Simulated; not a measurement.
Records of electronic-structure calculations.

### Relaxing LaC2 with scattered vacancies (105 atoms)

The cell holds 105 atoms: 35 La and 70 C. Its edges and angles: a = 11.802 Å, b = 11.802 Å, c = 13.144 Å, α = 90.0°, β = 90.0°, γ = 90.0°. It derives from LaC2 (I4/mmm, COD entry), repeated 3×3×2. I4/mmm (COD entry) LaC2 (cell 3.934, 3.934, 6.572, 90, 90, 90), 3 x 3 x 2 conventional cells, 1 La, 2 C removed at random, displaced by a Gaussian of 0.02 A; then relaxed.

| Property | Result |
| --- | --- |
| method | Kohn-Sham DFT, PBE, PAW (set soft_2), plane waves |
| program | unnamed code |
| settings of one run | cutoff 420 eV, 1×1×1 k-mesh, Gaussian occupations, smearing width 0.025 eV, collinear spin, threads 4, repeats 1×1×1, starting moments on C and La, summing to 12 μB |
| cost | 3 runs, 32 min in all on 4 threads of Arm Neoverse V1, shared host (the runs of this entry) |
| notes | The run is spin-polarised, with a total moment of 0.93 μB a cell (absolute 1.10). One k-point samples the zone, so gaps and level spacings can miss the band edges. The program’s warnings: seeded moment not kept. 3 levels are partly filled, by over 2 % (at Γ alone): no clear gap opens at this level. Levels of broken or missing bonds inside a gap of the host would look the same. The Brillouin zone is sampled at Γ only, in a cell whose shortest periodic width is 12 Å, which is coarse for a cell with partly filled levels. Spin–orbit coupling is left out, which matters for the levels of the heavy elements. |
| energy change in the relaxation | -27.92 meV/atom |
| r.m.s. displacement | 0.182 Å |
| largest displacement | 1.155 Å |
| free energy per atom | -2250.7524 eV/atom |
| density | 5.172 g/cm³ |
| pressure | 1.379 GPa |
| r.m.s. force component | 0.00678 eV/Å |
| wall time of the 3 DFT runs | 32 min |

Relaxation lowers the energy by 27.9 meV/atom and moves atoms by 0.18 Å r.m.s.; the r.m.s. force component goes from 0.93 to 0.0068 eV/Å. By the final cutoffs 2 of 375 bonded pairs parted and 0 joined. First to last step the energy falls by 2.931 eV; the largest move, 1.16 Å, is that of C38.

[Hosts, paths, dates, database ids (printed as entryN), source tags and the programs' standing remarks are cut or masked in the printed files.]
